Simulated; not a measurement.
## EuAs2Rh2: parallel and opposed starts

Does EuAs2Rh2 prefer parallel or opposed moments?

Calculated with an electronic-structure code; PBE with U = 6 eV on Eu f; plane-wave spin-polarised DFT, collinear, PAW, self-consistent single point; PAW set soft_1.

**1. Starting point**

The structure is tetragonal, space group I4/mmm (No. 139). Conventional cell: a = 4.075 Å, b = 4.075 Å, c = 11.295 Å, α = 90.00°, β = 90.00°, γ = 90.00°. Nearest to Eu lie 8 As at 3.25 Å and 8 Rh at 3.48 Å. Nearest to As lie 4 Rh at 2.43 Å and 1 As at 2.99 Å and 4 Eu at 3.25 Å. Nearest to Rh lie 4 As at 2.43 Å and 4 Rh at 2.88 Å and 4 Eu at 3.48 Å. Farther neighbours are not listed.

**2. Order 1, typed as ferro +**

A self-consistent run from these starting moments shows which magnetic state they lead to.

All moments start parallel, the simplest order.

input.yaml

```yaml
crystal:
  lattice:
    - [-2.0375, 2.0375, 5.6475]
    - [2.0375, -2.0375, 5.6475]
    - [2.0375, 2.0375, -5.6475]
  atoms:
    - { symbol: Eu, position: [0.0, 0.0, 0.0], spin: 7.0 }
    - { symbol: As, position: [0.63255197, 0.63255197, 0.0] }
    - { symbol: As, position: [0.36744803, 0.36744803, 0.0] }
    - { symbol: Rh, position: [0.75, 0.25, 0.5] }
    - { symbol: Rh, position: [0.25, 0.75, 0.5] }
magnetization:
  spin_polarized: true
kpoints:
  mp_grid: { grid: [10, 10, 10] }
hamiltonian:
  xc: pbe
  hubbard:
    sites: [{ species: Eu, l: f, u_eff: 6.0 }]
    projectors: ortho-atomic
  pseudopotentials: { kind: paw, paw: { folder: soft_1 } }
scf:
  occupations: { method: fermi_dirac, width: 0.05 }
  lower_state_search: "off"
checkpoint:
  write: ground.run
  compress: false
  write_wavefunctions: false
  write_every: 100000
output:
  write_density: true
  write_potential: true
  elf: true
  volumetric_format: npy
```

On the command line:

```
$ dft run input.yaml --threads 4 --pin off --max-ram 8192MiB --backend cpu --events-out ev --progress --plain --runs-dir out
```

Numbers of over 12 decimals in the logs are rounded to 6 here.

Log:

```text
Engine: dft, x86_64-unknown-linux-gnu
Pseudopotentials: kind: paw
Pseudopotential: Eu, paw, valence charge 17, recommended cutoff 420 eV (normal), soft_1/Eu.paw
Pseudopotential: As, paw, valence charge 15, recommended cutoff 420 eV (normal), soft_1/As.paw
Pseudopotential: Rh, paw, valence charge 17, recommended cutoff 420 eV (normal), soft_1/Rh.paw
Functional definition: PBE
  parameter kappa = 0.804
  parameter beta = 0.066725
  exchange = pbe_x(kappa = kappa, mu = beta*pi^2/3)
  correlation = pbe_c(beta = beta)
Crystal: 5 atoms, lattice volume = 93.780 Å³
Basis set: ecut = 420 eV, 1847 PW (Γ)
Bands: 53, of which v1, the nominal top of the filled ones, is band 41 counted from 1 (40 counted from 0)
Symmetry: 16 space group operations
Space group: I4/mmm (ITA 139), of the structure as read, at distance tolerance 4.5e-5 Å
Magnetic group: BNS 139.531 (UNI 1191), of the structure as read, at distance tolerance 4.5e-5 Å
k-points: 102 of 1000
Non-local potential: Eu, projectors of the file, l = 0: 3, l = 1: 2, l = 2: 2, l = 3: 3
Non-local potential: As, projectors of the file, l = 0: 2, l = 1: 2, l = 2: 3, l = 3: 1
Non-local potential: Rh, projectors of the file, l = 0: 3, l = 1: 2, l = 2: 2, l = 3: 1
PAW form: soft (Blöchl's): semilocal exchange-correlation on the pseudo side does not see the compensation charge
PAW one-centre angular grid: Eu, 590 points (default); XC on 64 Gauss nodes
PAW one-centre angular grid: As, 590 points (default); XC on 64 Gauss nodes
PAW one-centre angular grid: Rh, 590 points (default); XC on 64 Gauss nodes
Initial density: superposition of atomic densities (chi_scale 0.1, normalization cell)
Starting moments: Σ|m| = 7 μB on 1 of 5 sites
Initial wavefunctions: pseudopotential atomic-orbital guess
Functional: x = pbe(κ = 0.804, μ = 0.219515), c = pbe(β = 0.066725)
SCF iter   1: F=—  HF=-31287.755714 eV  |F-HF|=—  |Δ(HF+E_count)|=         —  Δρ=1.93e-1 (↑1.93e-1 ↓1.45e-1)  dr2=9.11e0  dr2_m=2.34e1  M=7.566 μB ∫|m|=7.670 μB  β_m=1.00  ethr=3.10e-3  ⟨swp⟩=6.0  Hψ=35931  notcnv=0  defer=1
preconditioner: auto → Kerker (q_TF=auto, 2.662 Å⁻¹)  [metal: Δε(μ)=0.003 eV  Ē_g=10.019 eV  σ=0.050 eV  W_gap=0.01  n_scr=32 (ndim 8)  ℏωp=25.1 eV  f_vac=0.000  D(μ)=2.69/eV (n_scr^D=24)]
spin=Collinear: Kerker preconditioning applied to the charge; magnetization (m = ρ↑ − ρ↓) channel mixes plain (no charge-response kernel on spin).
SCF iter   2: F=—  HF=-31280.999304 eV  |F-HF|=—  |Δ(HF+E_count)|=    6.76e0  Δρ=3.67e-2 (↑3.67e-2 ↓1.93e-2)  dr2=1.31e0  dr2_m=4.24e-1  M=7.308 μB ∫|m|=7.420 μB  β_m=1.00  ethr=3.10e-3  ⟨swp⟩=3.1  Hψ=24784  notcnv=0  defer=1020
SCF iter   3: F=—  HF=-31283.301740 eV  |F-HF|=—  |Δ(HF+E_count)|=    2.30e0  Δρ=1.33e-2 (↑1.33e-2 ↓7.37e-3)  dr2=3.48e-1  dr2_m=1.87e-2  M=7.239 μB ∫|m|=7.323 μB  β_m=1.00  ethr=1.62e-3  ⟨swp⟩=3.4  Hψ=19742  notcnv=0  defer=1024
SCF iter   4: F=—  HF=-31286.013141 eV  |F-HF|=—  |Δ(HF+E_count)|=    2.71e0  Δρ=6.77e-3 (↑6.77e-3 ↓5.55e-3)  dr2=1.50e-1  dr2_m=2.69e-3  M=7.215 μB ∫|m|=7.289 μB  β_m=1.00  ethr=4.29e-4  ⟨swp⟩=2.8  Hψ=19578  notcnv=0  defer=959
SCF iter   5: F=—  HF=-31287.419504 eV  |F-HF|=—  |Δ(HF+E_count)|=    1.41e0  Δρ=5.90e-3 (↑5.90e-3 ↓1.91e-3)  dr2=2.64e-2  dr2_m=1.03e-2  M=7.193 μB ∫|m|=7.260 μB  β_m=0.30  ethr=1.85e-4  ⟨swp⟩=3.5  Hψ=20510  notcnv=0  defer=933
SCF iter   6: F=—  HF=-31288.022064 eV  |F-HF|=—  |Δ(HF+E_count)|=   6.03e-1  Δρ=2.60e-3 (↑2.23e-3 ↓2.60e-3)  dr2=9.50e-3  dr2_m=3.51e-3  M=7.201 μB ∫|m|=7.269 μB  β_m=1.00  ethr=3.26e-5  ⟨swp⟩=2.5  Hψ=20409  notcnv=0  defer=915
SCF iter   7: F=—  HF=-31288.450300 eV  |F-HF|=—  |Δ(HF+E_count)|=   4.28e-1  Δρ=2.76e-3 (↑2.76e-3 ↓9.34e-4)  dr2=6.80e-3  dr2_m=2.55e-3  M=7.200 μB ∫|m|=7.266 μB  β_m=0.30  ethr=1.17e-5  ⟨swp⟩=2.6  Hψ=22193  notcnv=0  defer=913
SCF iter   8: F=—  HF=-31288.589638 eV  |F-HF|=—  |Δ(HF+E_count)|=   1.39e-1  Δρ=1.74e-3 (↑1.74e-3 ↓1.05e-3)  dr2=1.78e-3  dr2_m=1.47e-3  M=7.204 μB ∫|m|=7.271 μB  β_m=0.30  ethr=8.39e-6  ⟨swp⟩=2.0  Hψ=17964  notcnv=0  defer=916
SCF iter   9: F=—  HF=-31288.656530 eV  |F-HF|=—  |Δ(HF+E_count)|=   6.69e-2  Δρ=1.71e-3 (↑1.71e-3 ↓9.44e-4)  dr2=6.38e-4  dr2_m=1.45e-3  M=7.207 μB ∫|m|=7.273 μB  β_m=1.00  ethr=2.20e-6  ⟨swp⟩=2.5  Hψ=18509  notcnv=0  defer=916
SCF iter  10: F=—  HF=-31288.692944 eV  |F-HF|=—  |Δ(HF+E_count)|=   3.64e-2  Δρ=6.08e-4 (↑6.08e-4 ↓2.07e-4)  dr2=2.72e-4  dr2_m=9.35e-5  M=7.217 μB ∫|m|=7.284 μB  β_m=1.00  ethr=7.88e-7  ⟨swp⟩=3.0  Hψ=19115  notcnv=0  defer=915
[...]
SCF iter  12: F=—  HF=-31288.712583 eV  |F-HF|=—  |Δ(HF+E_count)|=   6.96e-3  Δρ=2.45e-4 (↑2.45e-4 ↓6.64e-5)  dr2=2.11e-5  dr2_m=2.02e-5  M=7.220 μB ∫|m|=7.286 μB  β_m=0.30  ethr=2.59e-7  ⟨swp⟩=2.0  Hψ=16530  notcnv=0  defer=915
Mixer restart at iter 12: flushing history
spin-set hold released at iteration 12 (site moments contracting): the magnetisation degrees of freedom join the quasi-Newton model from the next iteration; the mixer history was flushed
SCF iter  13: F=—  HF=-31288.716123 eV  |F-HF|=—  |Δ(HF+E_count)|=   3.54e-3  Δρ=1.10e-4 (↑5.23e-5 ↓1.10e-4)  dr2=1.19e-5  dr2_m=4.24e-6  M=7.221 μB ∫|m|=7.287 μB  β_m=0.65  ethr=2.61e-8  ⟨swp⟩=3.0  Hψ=19104  notcnv=0  defer=915
SCF iter  14: F=—  HF=-31288.719962 eV  |F-HF|=—  |Δ(HF+E_count)|=   3.84e-3  Δρ=7.55e-4 (↑7.55e-4 ↓7.69e-5)  dr2=4.21e-4  dr2_m=1.38e-4  M=7.221 μB ∫|m|=7.287 μB  β_m=0.49  ethr=1.47e-8  ⟨swp⟩=3.0  Hψ=24083  notcnv=0  defer=915
SCF iter  15: F=—  HF=-31288.719740 eV  |F-HF|=—  |Δ(HF+E_count)|=   2.22e-4  Δρ=1.11e-4 (↑1.11e-4 ↓6.88e-5)  dr2=1.30e-6  dr2_m=6.82e-6  M=7.223 μB ∫|m|=7.289 μB  β_m=0.75  ethr=1.47e-8  ⟨swp⟩=2.6  Hψ=19773  notcnv=0  defer=915
SCF iter  16: F=—  HF=-31288.719744 eV  |F-HF|=—  |Δ(HF+E_count)|=   4.42e-6  Δρ=5.31e-5 (↑5.31e-5 ↓1.80e-5)  dr2=1.37e-6  dr2_m=1.05e-6  M=7.224 μB ∫|m|=7.290 μB  β_m=0.87  ethr=1.61e-9  ⟨swp⟩=2.5  Hψ=16980  notcnv=0  defer=915
SCF iter  17: F=—  HF=-31288.719745 eV  |F-HF|=—  |Δ(HF+E_count)|=   4.07e-7  Δρ=2.21e-5 (↑7.48e-6 ↓2.21e-5)  dr2=8.21e-7  dr2_m=9.30e-8  M=7.225 μB ∫|m|=7.290 μB  β_m=0.77  ethr=1.61e-9  ⟨swp⟩=2.0  Hψ=17341  notcnv=0  defer=915
iter 18 met the thresholds in force, and the SCF goes on: an eigenvalue changes by 0.74 meV, over its tolerance of 0.50 meV (output.eigenvalues, Limitations)
SCF iter  18: F=-31288.719745 eV  HF=-31288.719745 eV  |F-HF|=2.23e-9  |Δ(HF+E_count)|=   9.58e-8  Δρ=1.08e-5 (↑1.08e-5 ↓7.20e-6)  dr2=3.60e-8  dr2_m=6.79e-8  M=7.225 μB ∫|m|=7.291 μB  β_m=0.89  ethr=1.23e-10  ⟨swp⟩=10.7  Hψ=46063  notcnv=0
SCF iter  19: F=-31288.719745 eV  HF=-31288.719745 eV  |F-HF|=3.14e-9  |Δ(HF+E_count)|=   6.27e-8  Δρ=3.86e-6 (↑3.41e-6 ↓3.86e-6)  dr2=1.98e-9  dr2_m=1.11e-8  M=7.225 μB ∫|m|=7.291 μB  ethr=4.45e-11  ⟨swp⟩=2.0  Hψ=33452  notcnv=0
SCF 1 converged in 19 iterations: F = -31288.719745 eV  dr2 = 1.98e-9
  greatest PAW one-centre occupation: 1.000 electrons in one spin orbital (limit 2), on the Eu atom at site 0 (counted from 0), in its partial waves of l = 0
SCF converged after 19 iterations
an eigenvalue changed by more than its tolerance at an iteration that met the thresholds in force, so the SCF went on 1 time: the last check found none over its tolerance
Magnetization: 7.2252 μB (44.1126 up, 36.8874 down)
Absolute magnetization: 7.2907 μB (∫|ρ↑−ρ↓|, with the PAW one-centre terms)
Spin contamination: 0.0466 ħ² per cell (⟨S²⟩ above its minimum at these occupations)
Per-site moments (μB) at R_I (Å): [(6.936534, 1.339472), (-0.00738728, 1.002910), (-0.00738728, 1.002910), (0.042457, 1.002910), (0.042457, 1.002910)]
Free energy (F): -31288.719745 eV
Harris-Foulkes:  -31288.719745 eV  (|F-HF|=3.14e-9)
Internal energy: -31288.688291 eV  (E = F + TS)
E sigma→0 (E₀):  -31288.704018 eV
Entropy (-TS):   -0.031454 eV (-6.291 meV/atom)
Fermi energy:    15.798094 eV
--- Per-component energies (eV) ---
  E_band       = -661.901624
  E_kinetic    = 1570.682225
  E_local      = -9678.709457  (includes V_loc(G=0)·N_el)
  E_nonlocal   = 495.126308
  E_hartree    = 4479.888741
  E_xc         = -693.936017
  E_vxc        = -829.269800  (∫ρ·V_xc dr)
  E_hubbard    = 0.209866  (on-site DFT+U / exact-exchange correction)
  E_vhub       = -20.440106  (the Hubbard potential's part of the band-sum identity)
  E_paw        = -17705.739377  (= ΣΔE_a)
  E_vpaw       = -1159.067580  (= ΣTr[D̂ρ^β])
  E_aug_tail   = -0.000227  (compensation charges beyond the density's cutoff)
  E_ewald      = -9756.210353
  E_smearing   = -0.031454  (= −TS)
  E_closure    = -0.000000  (closes the sum)
  Σ components = -31288.719745   (vs F -31288.719745, Δ=0.00e0)
--- Band table (eV; the first three rows and the last of 204) ---
  k-point 0 ↑: bands = [... 37 lower, 13.8997, 13.8997, 14.1689, 14.3389, 14.6192, 14.6192, 15.5085, 15.7433, ... 8 higher]
  k-point 1 ↑: bands = [... 37 lower, 13.8738, 13.9545, 14.0506, 14.1764, 14.2735, 14.4757, 15.5872, 15.6967, ... 8 higher]
  k-point 2 ↑: bands = [... 37 lower, 13.8188, 13.8940, 13.9610, 13.9806, 14.0818, 14.1956, 15.3238, 15.8912, ... 8 higher]
  k-point 101 ↓: bands = [... 37 lower, 15.9011, 17.5116, 18.4862, 18.4862, 19.1308, 20.3281, 20.9882, 21.0989, ... 8 higher]
Occupation matrices written to <dir>
```

The job ended after 37 s (4 threads of Intel Xeon Platinum 8488C (Sapphire Rapids), shared host; peak memory 1.2 GiB).

In the SCF lines HF is the Harris–Foulkes energy and dr2 the Hartree energy of the density residual, in eV; the loop may stop once dr2 is under the threshold and the program's other checks hold. Hψ counts applications of the Hamiltonian.

Site moment by atom:

```
atom  site moment (μB)
 Eu1              6.94
 As2             -0.01
 As3             -0.01
 Rh4              0.04
 Rh5              0.04
```

The run ends ferromagnetic, with moments up to 6.94 μB.

Spin density in the ac plane of the conventional cell at fractional y = 0.000, with atoms of Eu and As and Rh within 0.2 Å of it.

Ten even steps from '0' (0 e/Å³) to '9' (13 e/Å³), each cell a mean:
```
63000000000015
00000000000000
00000000000000
00000000000000
00000000000000
00000000000000
00000000000000
00000000000000
00000000000000
00000000000000
00000000000000
00000000000000
00000000000000
00000000000000
00000000000000
00000000000000
00000000000000
00000000000000
00000000000000
00000000000000
00000000000000
00000000000000
10000000000001
95100000000027
```
Columns run along a (4.1 Å), rows up along c (11.3 Å), edges of the conventional cell, whose origin can differ from the input's. Atoms in or near the plane, at fractional coordinates: Eu at (0.00, 0.00), As at (0.00, 0.63), As at (0.00, 0.37), Rh at (0.50, 0.75), Rh at (0.50, 0.25).

Valence density in the ac plane of the conventional cell at fractional y = 0.000, with atoms of Eu and As and Rh within 0.2 Å of it. It is the smooth field of the valence electrons, not physical close to the nuclei.

Ten steps, logarithmic in the rise over the least value, from '0' (0 e/Å³) to '9' (34 e/Å³), each cell a mean:
```
76420000001357
43210000000123
10000000000000
00000112110000
00012455531000
00013677752100
11113577652111
64212344321235
98421111111259
86310000001247
21100000000112
10000000000000
11000000000001
43110000000123
97311000001258
97321112111258
43212455532123
11114677752111
00013577652100
00001244321000
00000011100000
21100000000011
54310000000235
87521000001357
```
Columns run along a (4.1 Å), rows up along c (11.3 Å), edges of the conventional cell, whose origin can differ from the input's. Atoms in or near the plane, at fractional coordinates: Eu at (0.00, 0.00), As at (0.00, 0.63), As at (0.00, 0.37), Rh at (0.50, 0.75), Rh at (0.50, 0.25).

ELF in the ac plane of the conventional cell at fractional y = 0.000, with atoms of Eu and As and Rh within 0.2 Å of it. It is the smooth field of the valence electrons, not physical close to the nuclei.

Values, 24 rows by 14 columns, each cell a mean:
```
0.37 0.59 0.72 0.57 0.22 0.07 0.08 0.09 0.07 0.09 0.36 0.67 0.71 0.50
0.67 0.63 0.51 0.26 0.10 0.11 0.17 0.19 0.14 0.09 0.14 0.37 0.58 0.66
0.25 0.21 0.14 0.10 0.15 0.21 0.25 0.26 0.24 0.19 0.12 0.10 0.16 0.23
0.07 0.08 0.12 0.18 0.23 0.26 0.29 0.29 0.28 0.25 0.21 0.15 0.10 0.08
0.14 0.16 0.18 0.21 0.31 0.45 0.54 0.56 0.51 0.40 0.25 0.20 0.17 0.15
0.28 0.27 0.24 0.24 0.44 0.63 0.71 0.73 0.69 0.57 0.33 0.23 0.26 0.28
0.45 0.46 0.41 0.30 0.40 0.58 0.67 0.69 0.64 0.52 0.33 0.35 0.44 0.45
0.29 0.40 0.52 0.47 0.34 0.36 0.43 0.45 0.40 0.35 0.39 0.51 0.48 0.34
0.10 0.21 0.48 0.59 0.48 0.33 0.27 0.27 0.29 0.38 0.54 0.58 0.37 0.13
0.28 0.41 0.59 0.64 0.54 0.38 0.28 0.26 0.31 0.44 0.60 0.64 0.53 0.33
0.62 0.63 0.63 0.56 0.41 0.26 0.18 0.16 0.20 0.31 0.49 0.60 0.64 0.63
0.45 0.43 0.38 0.30 0.20 0.13 0.09 0.08 0.10 0.16 0.24 0.34 0.40 0.45
0.54 0.53 0.48 0.38 0.26 0.16 0.11 0.10 0.13 0.20 0.31 0.43 0.50 0.53
0.55 0.60 0.65 0.62 0.49 0.32 0.22 0.20 0.25 0.38 0.56 0.64 0.64 0.57
0.17 0.29 0.54 0.63 0.54 0.38 0.29 0.27 0.31 0.44 0.60 0.62 0.44 0.22
0.13 0.25 0.49 0.56 0.42 0.31 0.29 0.29 0.29 0.34 0.49 0.57 0.40 0.17
0.40 0.46 0.50 0.41 0.35 0.44 0.53 0.56 0.50 0.39 0.34 0.47 0.50 0.43
0.41 0.40 0.35 0.27 0.43 0.63 0.71 0.73 0.68 0.56 0.33 0.29 0.37 0.40
0.22 0.22 0.21 0.23 0.40 0.59 0.68 0.69 0.65 0.53 0.31 0.21 0.22 0.22
0.11 0.13 0.17 0.21 0.26 0.36 0.43 0.45 0.41 0.33 0.24 0.19 0.15 0.12
0.08 0.08 0.09 0.15 0.21 0.25 0.26 0.26 0.26 0.23 0.18 0.12 0.09 0.08
0.43 0.36 0.23 0.11 0.11 0.18 0.24 0.25 0.21 0.15 0.10 0.16 0.29 0.40
0.66 0.70 0.63 0.38 0.13 0.08 0.13 0.15 0.10 0.08 0.22 0.51 0.67 0.67
0.19 0.51 0.73 0.62 0.25 0.07 0.07 0.08 0.06 0.11 0.42 0.70 0.68 0.34
```
Columns run along a (4.1 Å), rows up along c (11.3 Å), edges of the conventional cell, whose origin can differ from the input's. Atoms in or near the plane, at fractional coordinates: Eu at (0.00, 0.00), As at (0.00, 0.63), As at (0.00, 0.37), Rh at (0.50, 0.75), Rh at (0.50, 0.25).

**3. Order 2, typed as antiferro q=(1/2,1/2,1/2) +−**

Wavevectors q are in fractions of the reciprocal vectors of the first cell as typed.

Now an order with opposed moments, at the same cutoff and smearing.

The cell is doubled to 10 atoms to hold this order.

input.yaml, the sections that differ from step 2:

```yaml
crystal:
  lattice:
    - [-4.075, 4.075, 11.295]
    - [0.0, 0.0, 11.295]
    - [0.0, 4.075, 0.0]
  atoms:
    - { symbol: Eu, position: [0.0, 0.0, 0.0], spin: 7.0 }
    - { symbol: Eu, position: [0.5, 0.0, 0.0], spin: -7.0 }
    - { symbol: As, position: [0.0, 0.63255197, 0.0] }
    - { symbol: As, position: [0.5, 0.63255197, 0.0] }
    - { symbol: As, position: [0.0, 0.36744803, 0.0] }
    - { symbol: As, position: [0.5, 0.36744803, 0.0] }
    - { symbol: Rh, position: [0.0, 0.25, 0.5] }
    - { symbol: Rh, position: [0.5, 0.25, 0.5] }
    - { symbol: Rh, position: [0.5, 0.75, 0.5] }
    - { symbol: Rh, position: [0.0, 0.75, 0.5] }
kpoints:
  mp_grid: { grid: [5, 10, 10] }
# magnetization, hamiltonian, scf, checkpoint: as in step 2
# output: removed
```

Log:

```text
basis.fft_grid_basis auto: the FFT boxes are laid along the combinations [[1, -1, -1], [0, 1, 0], [0, 0, 1]] of the cell's own vectors, 4.075, 11.295 and 4.075 Å long. The dense box has 30×80×30 points. Along the cell's own vectors, as sized, it would have 90×80×30, 3.00 times as many. basis.fft_grid_basis: typed keeps the cell's own vectors: state it where this run's energies or levels are differenced outside the engine with another run's, or held beside a run that keeps those vectors.
[...]
Crystal: 10 atoms, lattice volume = 187.561 Å³
Basis set: ecut = 420 eV, 3669 PW (Γ), FFT grids on a1−a2−a3, a2, a3
Bands: 106, of which v1, the nominal top of the filled ones, is band 81 counted from 1 (80 counted from 0)
Symmetry: 16 space group operations
[...]
k-points: 63 of 500
[...]
Starting moments: Σ|m| = 14 μB on 2 of 10 sites
Starting magnetic order: antiferromagnet; a translation exchanges its spin sublattices: spin-degenerate at every k-point
[...]
SCF iter   1: F=—  HF=-62575.571827 eV  |F-HF|=—  |Δ(HF+E_count)|=         —  Δρ=1.71e-1 (↑1.71e-1 ↓1.71e-1)  dr2=1.85e1  dr2_m=4.67e1  M=0.000 μB ∫|m|=15.542 μB  β_m=1.00  ethr=3.10e-3  ⟨swp⟩=5.9  Hψ=22780  notcnv=0  defer=57
[...]
SCF iter  20: F=-62577.452493 eV  HF=-62577.452493 eV  |F-HF|=4.37e-9  |Δ(HF+E_count)|=   2.89e-9  Δρ=6.87e-7 (↑6.87e-7 ↓6.87e-7)  dr2=9.45e-9  dr2_m=3.26e-11  M=0.000 μB ∫|m|=14.584 μB  ethr=3.33e-11  ⟨swp⟩=1.6  Hψ=16877  notcnv=0
SCF 1 converged in 20 iterations: F = -62577.452493 eV  dr2 = 9.45e-9
[...]
SCF converged after 20 iterations
[...]
Magnetization: 0.0000 μB (81.0000 up, 81.0000 down)
Absolute magnetization: 14.6037 μB (∫|ρ↑−ρ↓|, with the PAW one-centre terms)
[...]
Per-site moments (μB) at R_I (Å): [(6.943291, 1.339472), (-6.943291, 1.339472), (0.00625214, 1.002910), (-0.00625214, 1.002910), (0.00625214, 1.002910), (-0.00625214, 1.002910), (2.2315281518761555e-16, 1.002910), (2.4612395167045815e-18, 1.002910), (5.582442107284391e-17, 1.002910), (6.340794940125902e-16, 1.002910)]
Free energy (F): -62577.452493 eV
[...]
Internal energy: -62577.393913 eV  (E = F + TS)
E sigma→0 (E₀):  -62577.423203 eV
Entropy (-TS):   -0.058579 eV (-5.858 meV/atom)
Fermi energy:    15.797858 eV
[...]
Occupation matrices written to <dir>
```

It took 55 s on 4 threads; peak memory 2.2 GiB.

Site moment by atom:

```
atom  site moment (μB)
 Eu1              6.94
 Eu2             -6.94
 As3              0.01
 As4             -0.01
 As5              0.01
 As6             -0.01
 Rh7              0.00
 Rh8              0.00
 Rh9              0.00
Rh10              0.00
```

The run ends antiferromagnetic, with moments up to 6.94 μB, 1.30 meV an atom below the first run in free energy.

(Part 1 of 2 ends here.)

[Logs and program files are shortened in this print: banners, set-up blocks, solver, clock and traceback lines can be left out without a mark of their own.]

[Logs are printed without paths, hosts, clocks, repeated set-up lines and the standing remarks that a program may print on its own settings, such as how far it seeks lower states.]

[Hosts, paths, dates, database ids (printed as entryN), source tags and the programs' standing remarks are cut or masked in the printed files.]

[Where a cell is said to come from a database of computed structures, the database is the Materials Project.]
